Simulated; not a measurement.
# The substitutional impurity Al_Ga in GaN (F-43m) at charge −1

One charge state (−1) of a substitutional impurity in GaN (F-43m), run in a cell of 54 host atoms with 1 Ga taken out and 1 Al put in.

Main program and level: unnamed code; plane-wave PAW DFT, r2SCAN; relaxation and single points of a defect supercell at fixed charge in a uniform background.

## 1. The starting structure

The cell holds 54 atoms: 26 Ga, 27 N and 1 Al. Cell: a = 9.542 Å, b = 9.542 Å, c = 9.542 Å, α = 60.0°, β = 60.0°, γ = 60.0°. It derives from GaN (space group F-43m). Nearest the centre at fractional (0.333, 0.667, 0.667): Al35 at 0.00 Å, N30 at 1.95 Å, N18 at 1.95 Å, N34 at 1.95 Å, N36 at 1.95 Å, Ga33 at 3.18 Å, Ga17 at 3.18 Å, Ga29 at 3.18 Å. The cell carries charge −1.

As a file:

```xyz
54
Lattice="0.0000 6.7473 6.7473 6.7473 0.0000 6.7473 6.7473 6.7473 0.0000" Properties=species:S:1:pos:R:3 pbc="T T T"
Ga    0.0000    0.0000    0.0000
N     1.1245    1.1245    1.1245
Ga    2.2491    2.2491    0.0000
N     3.3736    3.3736    1.1245
Ga    4.4982    4.4982    0.0000
N     5.6227    5.6227    1.1245
Ga    2.2491    0.0000    2.2491
N     3.3736    1.1245    3.3736
Ga    4.4982    2.2491    2.2491
N     5.6227    3.3736    3.3736
Ga    6.7473    4.4982    2.2491
N     7.8718    5.6227    3.3736
Ga    4.4982    0.0000    4.4982
N     5.6227    1.1245    5.6227
Ga    6.7473    2.2491    4.4982
N     7.8718    3.3736    5.6227
Ga    8.9964    4.4982    4.4982
N    10.1209    5.6227    5.6227
Ga    0.0000    2.2491    2.2491
N     1.1245    3.3736    3.3736
Ga    2.2491    4.4982    2.2491
N     3.3736    5.6227    3.3736
Ga    4.4982    6.7473    2.2491
N     5.6227    7.8718    3.3736
Ga    2.2491    2.2491    4.4982
N     3.3736    3.3736    5.6227
Ga    4.4982    4.4982    4.4982
N     5.6227    5.6227    5.6227
Ga    6.7473    6.7473    4.4982
N     7.8718    7.8718    5.6227
Ga    4.4982    2.2491    6.7473
N     5.6227    3.3736    7.8718
Ga    6.7473    4.4982    6.7473
N     7.8718    5.6227    7.8718
Al    8.9964    6.7473    6.7473
N    10.1209    7.8718    7.8718
Ga    0.0000    4.4982    4.4982
N     1.1245    5.6227    5.6227
Ga    2.2491    6.7473    4.4982
N     3.3736    7.8718    5.6227
Ga    4.4982    8.9964    4.4982
N     5.6227   10.1209    5.6227
Ga    2.2491    4.4982    6.7473
N     3.3736    5.6227    7.8718
Ga    4.4982    6.7473    6.7473
N     5.6227    7.8718    7.8718
Ga    6.7473    8.9964    6.7473
N     7.8718   10.1209    7.8718
Ga    4.4982    4.4982    8.9964
N     5.6227    5.6227   10.1209
Ga    6.7473    6.7473    8.9964
N     7.8718    7.8718   10.1209
Ga    8.9964    8.9964    8.9964
N    10.1209   10.1209   10.1209
```

The host's dielectric constants go in as inputs: 6.00 for the electrons alone, 10.56 with the ions, computed on the host (DFPT, PBEsol, on the r2SCAN cell), and a cell off the functional's own equilibrium shifts the ionic part.

The cell's shortest repeat is 9.5 Å.

The total moment is held at 1 μB.

## 2. Relaxation, r2SCAN

Random displacements of about 0.05 Å break the site symmetry at the start, so that the relaxation can reach a distorted minimum if there is one. Forces are taken on a 2×2×2 shifted mesh. The cell holds 1 electron more than the neutral one, with a uniform background that keeps it neutral on the whole. The electron count is odd, so at least one spin is unpaired; this run locks the moment at 1 μB.

Input file qm1_M1.relax/input.yaml:

```yaml
crystal:
  lattice:
    - [0.0, 6.74729083, 6.74729083]
    - [6.74729083, 0.0, 6.74729083]
    - [6.74729083, 6.74729083, 0.0]
  atoms:
    - { symbol: Ga, position: [0.0, 0.0, 0.0] }
    - { symbol: "N", position: [0.08333333, 0.08333333, 0.08333333] }
    - { symbol: Ga, position: [0.0, 0.0, 0.33333333] }
    - { symbol: "N", position: [0.08333333, 0.08333333, 0.41666667] }
    - { symbol: Ga, position: [0.0, 0.0, 0.66666667] }
    - { symbol: "N", position: [0.08333333, 0.08333333, 0.75] }
    - { symbol: Ga, position: [0.0, 0.33333333, 0.0] }
    - { symbol: "N", position: [0.08333333, 0.41666667, 0.08333333] }
    - { symbol: Ga, position: [0.0, 0.33333333, 0.33333333] }
    - { symbol: "N", position: [0.08333333, 0.41666667, 0.41666667] }
    - { symbol: Ga, position: [0.0, 0.33333333, 0.66666667] }
    - { symbol: "N", position: [0.08333333, 0.41666667, 0.75] }
    - { symbol: Ga, position: [0.0, 0.66666667, 0.0] }
    - { symbol: "N", position: [0.08333333, 0.75, 0.08333333] }
    - { symbol: Ga, position: [0.0, 0.66666667, 0.33333333] }
    - { symbol: "N", position: [0.08333333, 0.75, 0.41666667] }
    - { symbol: Ga, position: [0.0, 0.66666667, 0.66666667] }
    - { symbol: "N", position: [0.08333333, 0.75, 0.75] }
    - { symbol: Ga, position: [0.33333333, 0.0, 0.0] }
    - { symbol: "N", position: [0.41666667, 0.08333333, 0.08333333] }
    - { symbol: Ga, position: [0.33333333, 0.0, 0.33333333] }
    - { symbol: "N", position: [0.41666667, 0.08333333, 0.41666667] }
    - { symbol: Ga, position: [0.33333333, 0.0, 0.66666667] }
    - { symbol: "N", position: [0.41666667, 0.08333333, 0.75] }
    - { symbol: Ga, position: [0.33333333, 0.33333333, 0.0] }
    - { symbol: "N", position: [0.41666667, 0.41666667, 0.08333333] }
    - { symbol: Ga, position: [0.33333333, 0.33333333, 0.33333333] }
    - { symbol: "N", position: [0.41666667, 0.41666667, 0.41666667] }
    - { symbol: Ga, position: [0.33333333, 0.33333333, 0.66666667] }
    - { symbol: "N", position: [0.41666667, 0.41666667, 0.75] }
    - { symbol: Ga, position: [0.33333333, 0.66666667, 0.0] }
    - { symbol: "N", position: [0.41666667, 0.75, 0.08333333] }
    - { symbol: Ga, position: [0.33333333, 0.66666667, 0.33333333] }
    - { symbol: "N", position: [0.41666667, 0.75, 0.41666667] }
    - { symbol: Al, position: [0.33333333, 0.66666667, 0.66666667] }
    - { symbol: "N", position: [0.41666667, 0.75, 0.75] }
    - { symbol: Ga, position: [0.66666667, 0.0, 0.0] }
    - { symbol: "N", position: [0.75, 0.08333333, 0.08333333] }
    - { symbol: Ga, position: [0.66666667, 0.0, 0.33333333] }
    - { symbol: "N", position: [0.75, 0.08333333, 0.41666667] }
    - { symbol: Ga, position: [0.66666667, 0.0, 0.66666667] }
    - { symbol: "N", position: [0.75, 0.08333333, 0.75] }
    - { symbol: Ga, position: [0.66666667, 0.33333333, 0.0] }
    - { symbol: "N", position: [0.75, 0.41666667, 0.08333333] }
    - { symbol: Ga, position: [0.66666667, 0.33333333, 0.33333333] }
    - { symbol: "N", position: [0.75, 0.41666667, 0.41666667] }
    - { symbol: Ga, position: [0.66666667, 0.33333333, 0.66666667] }
    - { symbol: "N", position: [0.75, 0.41666667, 0.75] }
    - { symbol: Ga, position: [0.66666667, 0.66666667, 0.0] }
    - { symbol: "N", position: [0.75, 0.75, 0.08333333] }
    - { symbol: Ga, position: [0.66666667, 0.66666667, 0.33333333] }
    - { symbol: "N", position: [0.75, 0.75, 0.41666667] }
    - { symbol: Ga, position: [0.66666667, 0.66666667, 0.66666667] }
    - { symbol: "N", position: [0.75, 0.75, 0.75] }
  host:
    repeats: [3, 3, 3]
    atoms:
      - { symbol: Ga, position: [0.0, 0.0, 0.0] }
      - { symbol: "N", position: [0.25, 0.25, 0.25] }
total_charge: -1
basis:
  ecutwfc: 500
  xc_grid: 2
hamiltonian:
  xc: r2scan
  pseudopotentials: { kind: paw, paw: { folder: soft_1 } }
kpoints:
  mp_grid: { grid: [2, 2, 2], shift: [0.5, 0.5, 0.5] }
magnetization:
  spin_polarized: true
  initial_magnetization: 1
  spin_locking: { lock_magnetization: hard }
scf:
  occupations: { method: fixed }
  max_iter: 80
output:
  forces: true
  charged_corrections:
    epsilon: 6.0
    static_epsilon: 10.56
    defect_position: [0.333333, 0.666667, 0.666667]
relax:
  f_tol: 0.02
  max_steps: 80
  random_displacement: { amplitude: 0.05, seed: 1564 }
checkpoint:
  write: "../qm1_M1.relax.run"
  compress: false
  write_wavefunctions: true
  write_every: 100000
```

The run is started by

```
$ dft run input.yaml --threads 4 --pin off --max-ram 7536MiB --backend cpu --events-out ev --progress --plain --runs-dir out
```

Numbers of over 12 decimals in the logs are rounded to 6 here.

The program printed:

```text
[... repeated set-up lines and file paths are left out, and long positions are rounded to six places ...]
Warning: This run holds its total moment fixed (magnetization.spin_locking.lock_magnetization: hard) and mixes its density by anderson or broyden (scf.mixing.algorithm, typed or taken by auto). [...]
Engine: dft, aarch64-unknown-linux-gnu
Pseudopotentials: kind: paw
Pseudopotential: Ga, paw, valence charge 13, recommended cutoff 500 eV (meta_gga), soft_1/Ga.paw
Pseudopotential: N, paw, valence charge 5, recommended cutoff 500 eV (meta_gga), soft_1/N.paw
Pseudopotential: Al, paw, valence charge 3, recommended cutoff 500 eV (meta_gga), soft_1/Al.paw
Functional definition: r2SCAN
  parameter k0 = 0.174
  parameter k1 = 0.065
  parameter a1 = 4.9479
  exchange = r2scan_x(k0 = k0, k1 = k1, a1 = a1)
  correlation = r2scan_c
Crystal: 54 atoms, lattice volume = 614.353 Å³
Basis set: ecut = 500 eV, 15593 PW (Γ), exchange–correlation on 144×144×144 points (8 copies of the dense FFT grid, shifted against one another)
Bands: 293, of which v1, the nominal top of the filled ones, is band 239 counted from 1 (238 counted from 0)
Symmetry: 1 space group operations
k-points: 4 of 8 (time reversal used)
Non-local potential: Ga, projectors of the file, l = 0: 2, l = 1: 2, l = 2: 3, l = 3: 1
Non-local potential: N, projectors of the file, l = 0: 2, l = 1: 2, l = 2: 1
Non-local potential: Al, projectors of the file, l = 0: 2, l = 1: 2, l = 2: 1
PAW form: soft (Blöchl's): semilocal exchange-correlation on the pseudo side does not see the compensation charge
PAW frozen core: Ga, regenerated for the run's functional (the file was generated under x = pbe(κ = 0.804, μ = 0.219515), c = pbe(β = 0.066725))
PAW frozen core: N, regenerated for the run's functional (the file was generated under x = pbe(κ = 0.804, μ = 0.219515), c = pbe(β = 0.066725))
PAW frozen core: Al, regenerated for the run's functional (the file was generated under x = pbe(κ = 0.804, μ = 0.219515), c = pbe(β = 0.066725))
PAW one-centre angular grid: Ga, 590 points (default); XC on 160 Gauss nodes
PAW one-centre angular grid: N, 302 points (default); XC on 160 Gauss nodes
PAW one-centre angular grid: Al, 302 points (default); XC on 160 Gauss nodes
Initial density: superposition of atomic densities (chi_scale 0.1, normalization cell, long waves kept (reshape's long-wave potential 0.10 eV rms))
Starting moments: Σ|m| = 1 μB on 54 of 54 sites
Initial wavefunctions: pseudopotential atomic-orbital guess
Functional: x = r2scan, c = r2scan; τ floored in thin density (d = 2e-4 eV/Å³)
SCF iter   1: F=—  HF=-109511.459651 eV  |F-HF|=—  |Δ(HF+E_count)|=         —  Δρ=5.61e-2 (↑5.41e-2 ↓5.61e-2)  dr2=6.48e1  dr2_τ=1.99e0  dr2_m=2.52e-2  M=1.000 μB ∫|m|=1.038 μB  β_m=1.20  ethr=3.10e-3  ⟨swp⟩=4.0  Hψ=6206  notcnv=0  defer=390
preconditioner: auto → Resta (q_TF=auto, 2.616 Å⁻¹)  ε∞=4.4  [insulator: Δε(μ)=0.592 eV  Ē_g=17.689 eV  n_scr=168 (ndim 8)  ℏωp=32.7 eV  f_vac=0.000  ε∞_Penn≈4.4]
spin=Collinear: Resta preconditioning applied to the charge; magnetization (m = ρ↑ − ρ↓) channel mixes plain (no charge-response kernel on spin).
SCF iter   2: F=—  HF=-109501.265204 eV  |F-HF|=—  |Δ(HF+E_count)|=    1.02e1  Δρ=3.52e-2 (↑3.52e-2 ↓3.46e-2)  dr2=2.27e1  dr2_τ=9.86e-2  dr2_m=7.72e-4  M=1.000 μB ∫|m|=1.073 μB  β_m=1.20  ethr=3.10e-3  ⟨swp⟩=2.0  Hψ=4402  notcnv=0  defer=402  κ⁻¹=1.0e0(r=1)
SCF iter   3: F=—  HF=-109499.800790 eV  |F-HF|=—  |Δ(HF+E_count)|=    1.46e0  Δρ=1.68e-2 (↑1.63e-2 ↓1.68e-2)  dr2=3.63e0  dr2_τ=2.24e-2  dr2_m=1.10e-3  M=1.000 μB ∫|m|=1.087 μB  β_m=1.20  ethr=3.10e-3  ⟨swp⟩=2.0  Hψ=3869  notcnv=0  defer=398  κ⁻¹=7.7e-2(r=2)
SCF iter   4: F=—  HF=-109499.932175 eV  |F-HF|=—  |Δ(HF+E_count)|=   1.31e-1  Δρ=9.57e-3 (↑9.57e-3 ↓9.33e-3)  dr2=1.17e0  dr2_τ=1.18e-2  dr2_m=2.93e-4  M=1.000 μB ∫|m|=1.080 μB  β_m=1.20  ethr=7.61e-4  ⟨swp⟩=2.0  Hψ=2286  notcnv=0  defer=414  κ⁻¹=9.7e-3(r=3)
SCF iter   5: F=—  HF=-109499.897603 eV  |F-HF|=—  |Δ(HF+E_count)|=   3.46e-2  Δρ=2.23e-3 (↑2.23e-3 ↓1.83e-3)  dr2=4.54e-2  dr2_τ=4.00e-4  dr2_m=6.07e-4  M=1.000 μB ∫|m|=1.079 μB  β_m=1.20  ethr=2.45e-4  ⟨swp⟩=3.0  Hψ=3255  notcnv=0  defer=417  κ⁻¹=2.2e-4(r=4)
SCF iter   6: F=—  HF=-109499.924817 eV  |F-HF|=—  |Δ(HF+E_count)|=   2.72e-2  Δρ=1.60e-3 (↑1.33e-3 ↓1.60e-3)  dr2=2.23e-2  dr2_τ=1.45e-4  dr2_m=2.17e-4  M=1.000 μB ∫|m|=1.087 μB  β_m=1.20  ethr=9.53e-6  ⟨swp⟩=2.4  Hψ=2580  notcnv=0  defer=420  κ⁻¹=2.0e-4(r=5)
SCF iter   7: F=—  HF=-109499.945091 eV  |F-HF|=—  |Δ(HF+E_count)|=   2.03e-2  Δρ=2.91e-4 (↑2.91e-4 ↓2.78e-4)  dr2=1.02e-3  dr2_τ=1.30e-5  dr2_m=4.49e-5  M=1.000 μB ∫|m|=1.090 μB  β_m=1.20  ethr=4.68e-6  ⟨swp⟩=2.0  Hψ=3880  notcnv=0  defer=420  κ⁻¹=7.5e-6(r=6)
SCF iter   8: F=—  HF=-109499.944826 eV  |F-HF|=—  |Δ(HF+E_count)|=   2.65e-4  Δρ=1.61e-4 (↑1.59e-4 ↓1.61e-4)  dr2=2.78e-4  dr2_τ=3.70e-6  dr2_m=1.67e-6  M=1.000 μB ∫|m|=1.083 μB  β_m=1.20  ethr=2.13e-7  ⟨swp⟩=2.0  Hψ=4212  notcnv=0  defer=413  κ⁻¹=4.5e-6(r=7)
SCF iter   9: F=—  HF=-109499.945111 eV  |F-HF|=—  |Δ(HF+E_count)|=   2.85e-4  Δρ=8.81e-5 (↑7.65e-5 ↓8.81e-5)  dr2=5.59e-5  dr2_τ=1.09e-6  dr2_m=2.67e-6  M=1.000 μB ∫|m|=1.083 μB  β_m=1.20  ethr=5.83e-8  ⟨swp⟩=2.0  Hψ=3856  notcnv=0  defer=419  κ⁻¹=1.6e-6(r=8)
SCF iter  10: F=—  HF=-109499.945277 eV  |F-HF|=—  |Δ(HF+E_count)|=   1.66e-4  Δρ=3.73e-5 (↑3.73e-5 ↓3.51e-5)  dr2=1.02e-5  dr2_τ=1.57e-7  dr2_m=7.63e-8  M=1.000 μB ∫|m|=1.084 μB  β_m=1.20  ethr=1.17e-8  ⟨swp⟩=2.0  Hψ=3863  notcnv=0  defer=420  κ⁻¹=4.6e-7(r=8)
SCF iter  11: F=-109499.945329 eV  HF=-109499.945317 eV  |F-HF|=1.19e-5  |Δ(HF+E_count)|=   4.05e-5  Δρ=2.23e-5 (↑2.15e-5 ↓2.23e-5)  dr2=4.29e-6  dr2_τ=4.27e-8  dr2_m=1.48e-8  M=1.000 μB ∫|m|=1.084 μB  ethr=2.10e-9  ⟨swp⟩=3.0  Hψ=6192  notcnv=0
SCF 1 converged in 11 iterations: F = -109499.945329 eV  dr2 = 4.29e-6
  greatest PAW one-centre occupation: 0.994 electrons in one spin orbital (limit 2), on the Ga atom at site 20 (counted from 0), in its partial waves of l = 2
relax step   1: F+E_penalty+E_count = -109499.94532907 eV  Δ(F+E_penalty+E_count) = +0.000e0 eV  max|allowed force component| = 1.591e0 eV/Å  Δτ_max = 0.0000 Å  (11 SCF iters, dr2 threshold 1.00e-5 eV, accepted)
[... the SCF cycles and remarks between the steps are left out from here to the last step ...]
relax step   2: F+E_penalty+E_count = -109500.92772614 eV  Δ(F+E_penalty+E_count) = -9.824e-1 eV  max|allowed force component| = 9.192e-1 eV/Å  Δτ_max = 0.0537 Å  (8 SCF iters, dr2 threshold 1.00e-4 eV, accepted)
relax step   3: F+E_penalty+E_count = -109501.27772753 eV  Δ(F+E_penalty+E_count) = -3.500e-1 eV  max|allowed force component| = 1.867e-2 eV/Å  Δτ_max = 0.0444 Å  (8 SCF iters, dr2 threshold 5.28e-5 eV, accepted)
iter 1 solved again at ethr=4.44e-10 eV; its pass at ethr=3.10e-3 eV (dr2=2.12e-6 eV) is discarded
SCF iter   1: F=—  HF=-109501.277716 eV  |F-HF|=—  |Δ(HF+E_count)|=         —  Δρ=1.34e-5 (↑1.34e-5 ↓1.28e-5)  dr2=2.12e-6  dr2_τ=1.33e-8  dr2_m=2.01e-9  M=1.000 μB ∫|m|=1.086 μB  β_m=1.20  ethr=4.44e-10  ⟨swp⟩=1.0  Hψ=5951  notcnv=0  defer=394
SCF iter   2: F=—  HF=-109501.277722 eV  |F-HF|=—  |Δ(HF+E_count)|=   6.19e-6  Δρ=1.07e-5 (↑1.05e-5 ↓1.07e-5)  dr2=1.34e-6  dr2_τ=7.53e-9  dr2_m=1.18e-10  M=1.000 μB ∫|m|=1.086 μB  β_m=1.20  ethr=4.44e-10  ⟨swp⟩=2.5  Hψ=4156  notcnv=0  defer=394  κ⁻¹=1.0e0(r=1)
SCF iter   3: F=—  HF=-109501.277729 eV  |F-HF|=—  |Δ(HF+E_count)|=   7.13e-6  Δρ=6.06e-6 (↑6.06e-6 ↓5.58e-6)  dr2=3.80e-7  dr2_τ=9.22e-10  dr2_m=5.35e-10  M=1.000 μB ∫|m|=1.086 μB  β_m=1.20  ethr=2.81e-10  ⟨swp⟩=2.0  Hψ=3858  notcnv=0  defer=394  κ⁻¹=1.3e-2(r=2)
SCF iter   4: F=—  HF=-109501.277729 eV  |F-HF|=—  |Δ(HF+E_count)|=   7.69e-8  Δρ=2.14e-6 (↑1.34e-6 ↓2.14e-6)  dr2=3.77e-8  dr2_τ=2.59e-10  dr2_m=2.93e-9  M=1.000 μB ∫|m|=1.086 μB  β_m=1.20  ethr=2.10e-11  ⟨swp⟩=1.4  Hψ=6543  notcnv=0  κ⁻¹=6.3e-3(r=3)
SCF iter   5: F=-109501.277729 eV  HF=-109501.277729 eV  |F-HF|=2.80e-8  |Δ(HF+E_count)|=   2.24e-9  Δρ=6.87e-7 (↑6.08e-7 ↓6.87e-7)  dr2=6.00e-9  dr2_τ=4.73e-11  dr2_m=4.17e-11  M=1.000 μB ∫|m|=1.086 μB  ethr=7.91e-12  ⟨swp⟩=2.5  Hψ=4341  notcnv=0
SCF 4 converged in 5 iterations: F = -109501.277729 eV  dr2 = 6.00e-9
relax step   4: F+E_penalty+E_count = -109501.27772943 eV  Δ(F+E_penalty+E_count) = -1.906e-6 eV  max|allowed force component| = 1.877e-2 eV/Å  Δτ_max = 0.0000 Å  (5 SCF iters, accepted)
NSCF: frozen V_eff on 4 k-points
the band table was solved once a step of the walk had ended and its energy, with any forces and stress, was formed, with the checks that follow a solve (9303 applications of the Hamiltonian). They found nothing against the state; [...]
iter 1 solved again at ethr=1.25e-12 eV; its pass at ethr=3.10e-3 eV (dr2=5.94e-9 eV) is discarded
SCF iter   1: F=—  HF=-109501.277729 eV  |F-HF|=—  |Δ(HF+E_count)|=         —  Δρ=6.86e-7 (↑6.06e-7 ↓6.86e-7)  dr2=6.00e-9  dr2_τ=4.68e-11  dr2_m=4.17e-11  M=1.000 μB ∫|m|=1.086 μB  β_m=1.20  ethr=1.25e-12  ⟨swp⟩=2.0  Hψ=8314  notcnv=0
SCF iter   2: F=-109501.277729 eV  HF=-109501.277729 eV  |F-HF|=1.57e-8  |Δ(HF+E_count)|=   1.53e-8  Δρ=5.09e-7 (↑5.09e-7 ↓4.96e-7)  dr2=3.43e-9  dr2_τ=1.48e-11  dr2_m=2.08e-12  M=1.000 μB ∫|m|=1.086 μB  ethr=1.25e-12  ⟨swp⟩=2.0  Hψ=4284  notcnv=0
SCF 5 converged in 2 iterations: F = -109501.277729 eV  dr2 = 3.43e-9
NSCF: frozen V_eff on 4 k-points
the band table was solved once a step of the walk had ended and its energy, with any forces and stress, was formed, with the checks that follow a solve (7099 applications of the Hamiltonian). They found nothing against the state; [...]
SCF converged after 2 iterations
Stability not checked: this state was not tested for a lower state beside it, because the mixer in use, unlike msr1, does not test its closes by its own steps (another_mixer; see scf.mixing.algorithm and scf.lower_state_search)
Magnetization: 1.0000 μB (239.0000 up, 238.0000 down)
Absolute magnetization: 1.0391 μB (∫|ρ↑−ρ↓|, with the PAW one-centre terms)
Spin contamination: 0.0002 ħ² per cell (⟨S²⟩ above its minimum at these occupations)
Per-site moments (μB) at R_I (Å): [(0.00263819, 0.803133), (0.019759, 0.803339), (0.00259415, 0.803269), [... 51 left out ...]
Free energy (F): -109501.277729 eV
Harris-Foulkes:  -109501.277729 eV  (|F-HF|=1.57e-8)
Internal energy: -109501.277729 eV  (E = F + TS)
E sigma→0 (E₀):  -109501.277729 eV
Fermi energy:    12.678160 (↑ 13.152074, ↓ 9.268119) eV
--- Per-component energies (eV) ---
  E_band       = -409.534270
  E_kinetic    = 6426.283475
  E_local      = -37790.713368  (includes V_loc(G=0)·N_el)
  E_nonlocal   = -1335.799843
  E_hartree    = 23814.968207
  E_xc         = -3120.345562
  E_vxc        = -3775.960179  (∫ρ·V_xc dr)
  E_paw        = -56276.500195  (= ΣΔE_a)
  E_vpaw       = -11769.480833  (= ΣTr[D̂ρ^β])
  E_aug_tail   = 0.000428  (compensation charges beyond the density's cutoff)
  E_vtau       = 206.199654  (kinetic-family band-sum trace: ∫τ·v_τ [+ j·A + Jᵃ·Aᵃ] dr)
  E_ewald      = -41201.332815
  E_core_change = -17.838057  (= ΣΔE_core)
  E_smearing   = -0.000000  (= −TS)
  E_closure    = 0.000000  (closes the sum)
  E_deformation_potential = -18.000856  (in the stress; not in F)
  Σ components = -109501.277729   (vs F -109501.277729, Δ=0.00e0)
--- Forces (eV/Å), atoms counted from 1 ---
  atom   1  Ga    -0.00231992     0.00728639    -0.00359552
  atom   2  N      0.00797271    -0.00749179     0.00383981
  [... 14 atoms left out ...]
  atom  17  Ga     0.00237417     0.00197131     0.00815933
  atom  18  N     -0.00477211     0.00716588     0.01497852
  [... 6 atoms left out ...]
  atom  25  Ga     0.00898368     0.00847403     0.01177879
  [... 3 atoms left out ...]
  atom  29  Ga     0.00444753    -0.00103442    -0.00466170
  atom  30  N     -0.00370241    -0.01183719     0.01650719
  [... 2 atoms left out ...]
  atom  33  Ga     0.01364387     0.00220526    -0.00672064
  atom  34  N      0.00509341     0.00784483    -0.00306435
  atom  35  Al     0.00289514     0.00113959    -0.00486249
  atom  36  N     -0.01880854    -0.00973462    -0.01231402
  [... 10 atoms left out ...]
  atom  47  Ga     0.00784293     0.00120547    -0.00309504
  [... 7 atoms left out ...]
  max |Σ_I F_I| component: 3.68e-3 eV/Å
--- Charged-cell corrections in eV (Makov–Payne, q = -1.000 e, ε = 10.560) ---
  F (periodic)     = -109501.277729  (uncorrected; the corrections below are reported, never added to it)
  E_corr1          = +0.231646  (monopole, q²α_M/2εL)
  F Makov-Payne    = -109501.046083  (F + E_corr1; no measured alignment; for a localised charge, not one spread in a band: unchecked)
  no potential alignment in this run, which stands beside a crystal: run the host's input off dft write-host-input, and read the two finished runs by dft place-levels (neither reads a slab, a wire or a sheet, whose cell leaves a vacuum)
--- Band table (eV; the first three rows and the last of 8) ---
  k-point 0 ↑: bands = ["-7.3517", "-6.8694", "-6.6705", "-6.6695", [... 285 left out ...] "18.7904", "19.1629", "20.0076", "20.0644"]
  k-point 1 ↑: bands = ["-7.1603", "-6.9984", "-6.8476", "-6.7433", [... 285 left out ...] "18.8338", "19.0902", "19.2305", "19.5514"]
  [... further k-points left out ...]
--- Relaxed structure (4 steps of the walk, 4 accepted, 0 SCFs on fresh bases) ---
  F+E_penalty+E_count = -109501.27772943 eV   max|allowed force component| = 1.877e-2 eV/Å
  atoms:
    - { symbol: Ga, position: [-0.000567, 0.000894, -0.000403] }
    - { symbol: N, position: [0.082767, 0.084136, 0.083010] }
    [... 14 atoms left out ...]
    - { symbol: Ga, position: [-9.370965050825575e-6, 0.667546, 0.666410] }
    - { symbol: N, position: [0.089186, 0.748644, 0.747469] }
    [... 6 atoms left out ...]
    - { symbol: Ga, position: [0.332738, 0.334748, -0.001172] }
    [... 3 atoms left out ...]
    - { symbol: Ga, position: [0.332811, 0.334914, 0.666389] }
    - { symbol: N, position: [0.413801, 0.424059, 0.747611] }
    [... 2 atoms left out ...]
    - { symbol: Ga, position: [0.332829, 0.667525, 0.333652] }
    - { symbol: N, position: [0.413813, 0.748632, 0.422926] }
    - { symbol: Al, position: [0.332624, 0.667524, 0.666310] }
    - { symbol: N, position: [0.413708, 0.748815, 0.747457] }
    [... 10 atoms left out ...]
    - { symbol: Ga, position: [0.665173, 0.334872, 0.666378] }
    [... 7 atoms left out ...]
```

Run time: 11 min. Hardware: 4 threads of Arm Neoverse V1, shared host; peak memory 6 GiB; 43 min of CPU time.

[end of part 1 of 2]

[Logs are printed without paths, hosts, clocks, repeated set-up lines and the standing remarks that a program may print on its own settings, such as how far it seeks lower states.]

[Hosts, paths, dates, database ids (printed as entryN), source tags and the programs' standing remarks are cut or masked in the printed files.]

[A defect's name tells the site on which it was built; relaxed atoms can leave that site.]

[For some hosts the program warned that the k-mesh of the response run may be too coarse for force constants and the static dielectric constant; such warnings are not shown here.]
